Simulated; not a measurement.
**Cl_N in GaN (F-43m), charge +1**

One charge state (+1) of a substitutional impurity in GaN (F-43m), run in a cell of 54 host atoms with 1 N taken out and 1 Cl put in.

Main program and level: unnamed code; plane-wave PAW DFT, r2SCAN and PBEsol; relaxation and single points of a defect supercell at fixed charge in a uniform background.

This is a report of a sequence of runs, with most program output left out.

## (1) The starting structure

The cell holds 54 atoms: 27 Ga, 26 N and 1 Cl. Cell: a = 9.542 Å, b = 9.542 Å, c = 9.542 Å, α = 60.0°, β = 60.0°, γ = 60.0°. It derives from GaN (space group F-43m). Nearest the centre at fractional (0.417, 0.417, 0.417): Cl28 at 0.00 Å, Ga45 at 1.95 Å, Ga33 at 1.95 Å, Ga29 at 1.95 Å, Ga27 at 1.95 Å, N46 at 3.18 Å, N34 at 3.18 Å, N44 at 3.18 Å. The cell carries charge +1.

As a file:

```xyz
54
Lattice="0.0000 6.7473 6.7473 6.7473 0.0000 6.7473 6.7473 6.7473 0.0000" Properties=species:S:1:pos:R:3 pbc="T T T"
Ga    0.0000    0.0000    0.0000
N     1.1245    1.1245    1.1245
Ga    2.2491    2.2491    0.0000
N     3.3736    3.3736    1.1245
Ga    4.4982    4.4982    0.0000
N     5.6227    5.6227    1.1245
Ga    2.2491    0.0000    2.2491
N     3.3736    1.1245    3.3736
Ga    4.4982    2.2491    2.2491
N     5.6227    3.3736    3.3736
Ga    6.7473    4.4982    2.2491
N     7.8718    5.6227    3.3736
Ga    4.4982    0.0000    4.4982
N     5.6227    1.1245    5.6227
Ga    6.7473    2.2491    4.4982
N     7.8718    3.3736    5.6227
Ga    8.9964    4.4982    4.4982
N    10.1209    5.6227    5.6227
Ga    0.0000    2.2491    2.2491
N     1.1245    3.3736    3.3736
Ga    2.2491    4.4982    2.2491
N     3.3736    5.6227    3.3736
Ga    4.4982    6.7473    2.2491
N     5.6227    7.8718    3.3736
Ga    2.2491    2.2491    4.4982
N     3.3736    3.3736    5.6227
Ga    4.4982    4.4982    4.4982
Cl    5.6227    5.6227    5.6227
Ga    6.7473    6.7473    4.4982
N     7.8718    7.8718    5.6227
Ga    4.4982    2.2491    6.7473
N     5.6227    3.3736    7.8718
Ga    6.7473    4.4982    6.7473
N     7.8718    5.6227    7.8718
Ga    8.9964    6.7473    6.7473
N    10.1209    7.8718    7.8718
Ga    0.0000    4.4982    4.4982
N     1.1245    5.6227    5.6227
Ga    2.2491    6.7473    4.4982
N     3.3736    7.8718    5.6227
Ga    4.4982    8.9964    4.4982
N     5.6227   10.1209    5.6227
Ga    2.2491    4.4982    6.7473
N     3.3736    5.6227    7.8718
Ga    4.4982    6.7473    6.7473
N     5.6227    7.8718    7.8718
Ga    6.7473    8.9964    6.7473
N     7.8718   10.1209    7.8718
Ga    4.4982    4.4982    8.9964
N     5.6227    5.6227   10.1209
Ga    6.7473    6.7473    8.9964
N     7.8718    7.8718   10.1209
Ga    8.9964    8.9964    8.9964
N    10.1209   10.1209   10.1209
```

Known beforehand: the electronic dielectric constant, 6.00, and the static one, 10.56, computed on the host (DFPT, PBEsol, on the r2SCAN cell), and a cell off the functional's own equilibrium shifts the ionic part.

The cell's shortest repeat is 9.5 Å.

The run is spin-polarised, with the moment locked to 1 μB.

## (2) Relaxation, r2SCAN

Each atom starts 0.05 Å or so off its site in a random direction: a symmetric start keeps its symmetry, and would miss off-centre moves and Jahn–Teller distortions. Forces are taken on a 2×2×2 shifted mesh. The cell holds 1 electron fewer than the neutral one, with a uniform background that keeps it neutral on the whole. The electron count is odd, so at least one spin is unpaired; this run locks the moment at 1 μB.

Contents of qp1_M1.relax/input.yaml:

```yaml
crystal:
  lattice:
    - [0.0, 6.74729083, 6.74729083]
    - [6.74729083, 0.0, 6.74729083]
    - [6.74729083, 6.74729083, 0.0]
  atoms:
    - { symbol: Ga, position: [0.0, 0.0, 0.0] }
    - { symbol: "N", position: [0.08333333, 0.08333333, 0.08333333] }
    - { symbol: Ga, position: [0.0, 0.0, 0.33333333] }
    - { symbol: "N", position: [0.08333333, 0.08333333, 0.41666667] }
    - { symbol: Ga, position: [0.0, 0.0, 0.66666667] }
    - { symbol: "N", position: [0.08333333, 0.08333333, 0.75] }
    - { symbol: Ga, position: [0.0, 0.33333333, 0.0] }
    - { symbol: "N", position: [0.08333333, 0.41666667, 0.08333333] }
    - { symbol: Ga, position: [0.0, 0.33333333, 0.33333333] }
    - { symbol: "N", position: [0.08333333, 0.41666667, 0.41666667] }
    - { symbol: Ga, position: [0.0, 0.33333333, 0.66666667] }
    - { symbol: "N", position: [0.08333333, 0.41666667, 0.75] }
    - { symbol: Ga, position: [0.0, 0.66666667, 0.0] }
    - { symbol: "N", position: [0.08333333, 0.75, 0.08333333] }
    - { symbol: Ga, position: [0.0, 0.66666667, 0.33333333] }
    - { symbol: "N", position: [0.08333333, 0.75, 0.41666667] }
    - { symbol: Ga, position: [0.0, 0.66666667, 0.66666667] }
    - { symbol: "N", position: [0.08333333, 0.75, 0.75] }
    - { symbol: Ga, position: [0.33333333, 0.0, 0.0] }
    - { symbol: "N", position: [0.41666667, 0.08333333, 0.08333333] }
    - { symbol: Ga, position: [0.33333333, 0.0, 0.33333333] }
    - { symbol: "N", position: [0.41666667, 0.08333333, 0.41666667] }
    - { symbol: Ga, position: [0.33333333, 0.0, 0.66666667] }
    - { symbol: "N", position: [0.41666667, 0.08333333, 0.75] }
    - { symbol: Ga, position: [0.33333333, 0.33333333, 0.0] }
    - { symbol: "N", position: [0.41666667, 0.41666667, 0.08333333] }
    - { symbol: Ga, position: [0.33333333, 0.33333333, 0.33333333] }
    - { symbol: Cl, position: [0.41666667, 0.41666667, 0.41666667] }
    - { symbol: Ga, position: [0.33333333, 0.33333333, 0.66666667] }
    - { symbol: "N", position: [0.41666667, 0.41666667, 0.75] }
    - { symbol: Ga, position: [0.33333333, 0.66666667, 0.0] }
    - { symbol: "N", position: [0.41666667, 0.75, 0.08333333] }
    - { symbol: Ga, position: [0.33333333, 0.66666667, 0.33333333] }
    - { symbol: "N", position: [0.41666667, 0.75, 0.41666667] }
    - { symbol: Ga, position: [0.33333333, 0.66666667, 0.66666667] }
    - { symbol: "N", position: [0.41666667, 0.75, 0.75] }
    - { symbol: Ga, position: [0.66666667, 0.0, 0.0] }
    - { symbol: "N", position: [0.75, 0.08333333, 0.08333333] }
    - { symbol: Ga, position: [0.66666667, 0.0, 0.33333333] }
    - { symbol: "N", position: [0.75, 0.08333333, 0.41666667] }
    - { symbol: Ga, position: [0.66666667, 0.0, 0.66666667] }
    - { symbol: "N", position: [0.75, 0.08333333, 0.75] }
    - { symbol: Ga, position: [0.66666667, 0.33333333, 0.0] }
    - { symbol: "N", position: [0.75, 0.41666667, 0.08333333] }
    - { symbol: Ga, position: [0.66666667, 0.33333333, 0.33333333] }
    - { symbol: "N", position: [0.75, 0.41666667, 0.41666667] }
    - { symbol: Ga, position: [0.66666667, 0.33333333, 0.66666667] }
    - { symbol: "N", position: [0.75, 0.41666667, 0.75] }
    - { symbol: Ga, position: [0.66666667, 0.66666667, 0.0] }
    - { symbol: "N", position: [0.75, 0.75, 0.08333333] }
    - { symbol: Ga, position: [0.66666667, 0.66666667, 0.33333333] }
    - { symbol: "N", position: [0.75, 0.75, 0.41666667] }
    - { symbol: Ga, position: [0.66666667, 0.66666667, 0.66666667] }
    - { symbol: "N", position: [0.75, 0.75, 0.75] }
  host:
    repeats: [3, 3, 3]
    atoms:
      - { symbol: Ga, position: [0.0, 0.0, 0.0] }
      - { symbol: "N", position: [0.25, 0.25, 0.25] }
total_charge: 1
basis:
  ecutwfc: 500
  xc_grid: 2
hamiltonian:
  xc: r2scan
  pseudopotentials: { kind: paw, paw: { folder: soft_1 } }
kpoints:
  mp_grid: { grid: [2, 2, 2], shift: [0.5, 0.5, 0.5] }
magnetization:
  spin_polarized: true
  initial_magnetization: 1
  spin_locking: { lock_magnetization: hard }
scf:
  occupations: { method: fixed }
  max_iter: 100
output:
  forces: true
  charged_corrections:
    epsilon: 6.0
    static_epsilon: 10.56
    defect_position: [0.416667, 0.416667, 0.416667]
relax:
  f_tol: 0.02
  max_steps: 80
  random_displacement: { amplitude: 0.05, seed: 5433 }
checkpoint:
  write: "../qp1_M1.relax.run"
  compress: false
  write_wavefunctions: true
  write_every: 100000
```

Run with:

```console
$ dft run input.yaml --threads 4 --pin off --max-ram 15073MiB --backend cpu --events-out ev --progress --plain --runs-dir out
```

Run time: 15 min. Hardware: 4 threads of Intel Xeon Platinum 8259CL at 2.50GHz (Skylake/Cascade Lake), shared host; peak memory 6.2 GiB.

Step by step:

```
step  energy less that of the first step (eV)  largest force component (eV/Å)
   1                                   0.0000                          6.3811
   2                                  -5.3301                          2.7137
   3                                  -7.2137                          0.2144
   4                                  -7.2377                          0.0726
   5                                  -7.2396                          0.0094
```

The atoms that moved most (Å, from the sites as typed, ahead of the random displacement, the mean shift of all atoms taken out):

```
atom      dx      dy      dz  length
Ga27  -0.234  -0.233  -0.234   0.405
Ga33   0.232  -0.233   0.232   0.402
Ga29   0.231   0.231  -0.232   0.401
Ga45  -0.232   0.231   0.231   0.401
 N22  -0.016   0.022  -0.016   0.031
 N10   0.022  -0.016  -0.016   0.031
 N16   0.017  -0.017  -0.020   0.031
 N26  -0.016  -0.015   0.022   0.031
```

The largest force component ends at 0.0094 eV/Å, within the tolerance of 0.02 eV/Å. The energy fell by 7.24 eV, counted from the randomly displaced start.

Neighbours of Cl28 at the end:

```
atom  distance (Å)
Ga29         2.349
Ga45         2.349
Ga33         2.350
Ga27         2.351
 N10         3.201
 N26         3.201
 N22         3.202
 N32         3.204
 N12         3.204
 N16         3.204
 N24         3.204
 N40         3.205
 N44         3.205
 N34         3.205
 N46         3.206
 N30         3.206
```

## (3) Single point on the relaxed structure

This run also reports how far each state near the gap is spread, and the spin density at the nuclei.

Contents of qp1_M1.point/input.yaml:

```yaml
crystal:
  checkpoint: "../qp1_M1.relax.run"
  host: checkpoint
total_charge: 1
basis:
  ecutwfc: 500
  xc_grid: 2
hamiltonian:
  xc: r2scan
  pseudopotentials: { kind: paw, paw: { folder: soft_1 } }
kpoints:
  mp_grid: { grid: [2, 2, 2], shift: [0.5, 0.5, 0.5] }
magnetization:
  spin_polarized: true
  initial_magnetization: 1
  spin_locking: { lock_magnetization: hard }
scf:
  occupations: { method: fixed }
  max_iter: 100
output:
  forces: true
  eigenvalues: true
  charged_corrections:
    epsilon: 6.0
    static_epsilon: 10.56
    defect_position: [0.416667, 0.416667, 0.416667]
  eigenstates: { localisation: true }
  populations: true
  efg: {}
  band_densities: [{ bands: [v1, v1] }, { bands: [c1, c1] }]
  write_density: true
  write_potential: true
  volumetric_format: npy
checkpoint:
  read: "../qp1_M1.relax.run"
  write: "../qp1_M1.point.run"
  compress: false
  write_wavefunctions: false
  write_every: 100000
```

Elapsed: 2.2 min, on 4 threads; peak memory 4.8 GiB.

States next to the filling edge at the first k-point, on the run's own zero (eigenstates.tsv). The participation number counts the atoms that a state is spread over, of 54; bands count from 0.

```
spin  band  energy (eV)  occupation  participation  largest share on  share
down   237        8.863        1.00           32.9               N32   0.04
down   238        8.866        1.00           27.0               N54   0.08
down   239        9.075        1.00           35.6                N4   0.04
down   240        9.075        1.00           35.6               N20   0.04
down   241        9.546        1.00           30.8               N38   0.05
down   242        9.546        1.00           30.8               N36   0.05
down   243       12.436        0.00           52.5                N2   0.03
down   244       13.793        0.00           36.9              Ga27   0.08
down   245       14.021        0.00           32.4              Ga33   0.10
down   246       14.023        0.00           32.5              Ga45   0.08
down   247       14.151        0.00           43.9              Ga27   0.06
  up   238        8.835        1.00           35.1               N42   0.05
  up   239        9.048        1.00           35.5               N50   0.04
  up   240        9.048        1.00           35.5               N18   0.04
  up   241        9.519        1.00           30.7               N38   0.05
  up   242        9.519        1.00           30.7               N36   0.05
  up   243       12.321        1.00           51.7                N2   0.03
  up   244       13.600        0.00           33.3              Ga27   0.10
  up   245       13.840        0.00           28.5              Ga33   0.11
  up   246       13.846        0.00           28.6              Ga45   0.09
  up   247       14.026        0.00           41.5              Ga27   0.07
  up   248       14.413        0.00           38.5              Cl28   0.07
```

Löwdin populations of the atoms near the centre, and their excess over far atoms of the same element, which can also hold differences between inequivalent host sites (the log counts sites from 0):

```
atom  distance from the centre (Å)  electrons  excess
Cl28                          0.01      6.905       -
Ga29                          2.34     12.202   0.036
Ga45                          2.35     12.202   0.036
Ga27                          2.35     12.206   0.041
Ga33                          2.35     12.202   0.037
 N24                          3.20      5.800   0.001
 N12                          3.20      5.800   0.001
 N30                          3.20      5.799   0.000
```

The atoms' spheres hold 0.44 of the 1 μB, none over 0.03 μB.

Contact couplings A = (2/3) μ0 ge μB gN μN ρs / (2S h), for each element's most abundant magnetic isotope:

```
atom  isotope  distance from the centre (Å)  contact spin density (e/Å³)  A (MHz)
Ga27     69Ga                          2.35                         1.28    203.6
Ga33     69Ga                          2.35                         1.11    176.2
Ga29     69Ga                          2.34                         1.08    172.4
Ga45     69Ga                          2.35                         1.07    171.4
Ga15     69Ga                          3.75                        0.597     95.1
Ga31     69Ga                          3.76                        0.596     95.1
Ga11     69Ga                          3.74                        0.593     94.5
Ga23     69Ga                          3.74                        0.592     94.4
Ga43     69Ga                          3.76                        0.592     94.3
Ga39     69Ga                          3.75                        0.591     94.2
```

Spin density in the ac plane at fractional y = 0.417, through the centre, with atoms of N and Cl within 0.45 Å of it.

Ten even steps from '_' (-0.06 × 1e-2 e/Å³) to '@' (3.47 × 1e-2 e/Å³), each cell a mean:
```
________________________________......________________
______________________________________________________
______________________________________________________
__________..__________________________________________
..----..____..____..--::____________::==--..__________
__::**++__________..**++..__________..++**==__________
____::**::__________--++..____________::++**::________
______....____________....______....____..::..______..
..______________________________......______________..
....____________________________......______________..
______________________________________________________
______________________________________________________
______________________________________________________
..::====..__________________________..====::__________
__--##%%::____________________________--**++..________
____..::..______________________________....__________
______________________________________________________
______________________________________________________
__________....____________________________....________
__..________..________________________________________
::**++..__________..++==..__________..====..__________
..**@@##..________..####::____________--##++__________
__::**%%--__________--==________..______..==::________
____..::..____________..________....______....________
```
Columns run along a (9.5 Å), rows up along c (9.5 Å). Atoms in or near the plane, at fractional coordinates: N at (0.08, 0.08), N at (0.08, 0.42), N at (0.08, 0.75), N at (0.42, 0.08), Cl at (0.42, 0.42), N at (0.42, 0.75), N at (0.75, 0.08), N at (0.75, 0.42), N at (0.75, 0.75).

(Continued in part 2 of 2.)

[Logs are printed without paths, hosts, clocks, repeated set-up lines and the standing remarks that a program may print on its own settings, such as how far it seeks lower states.]

[Hosts, paths, dates, database ids (printed as entryN), source tags and the programs' standing remarks are cut or masked in the printed files.]

[A defect's name tells the site on which it was built; relaxed atoms can leave that site.]

[For some hosts the program warned that the k-mesh of the response run may be too coarse for force constants and the static dielectric constant; such warnings are not shown here.]
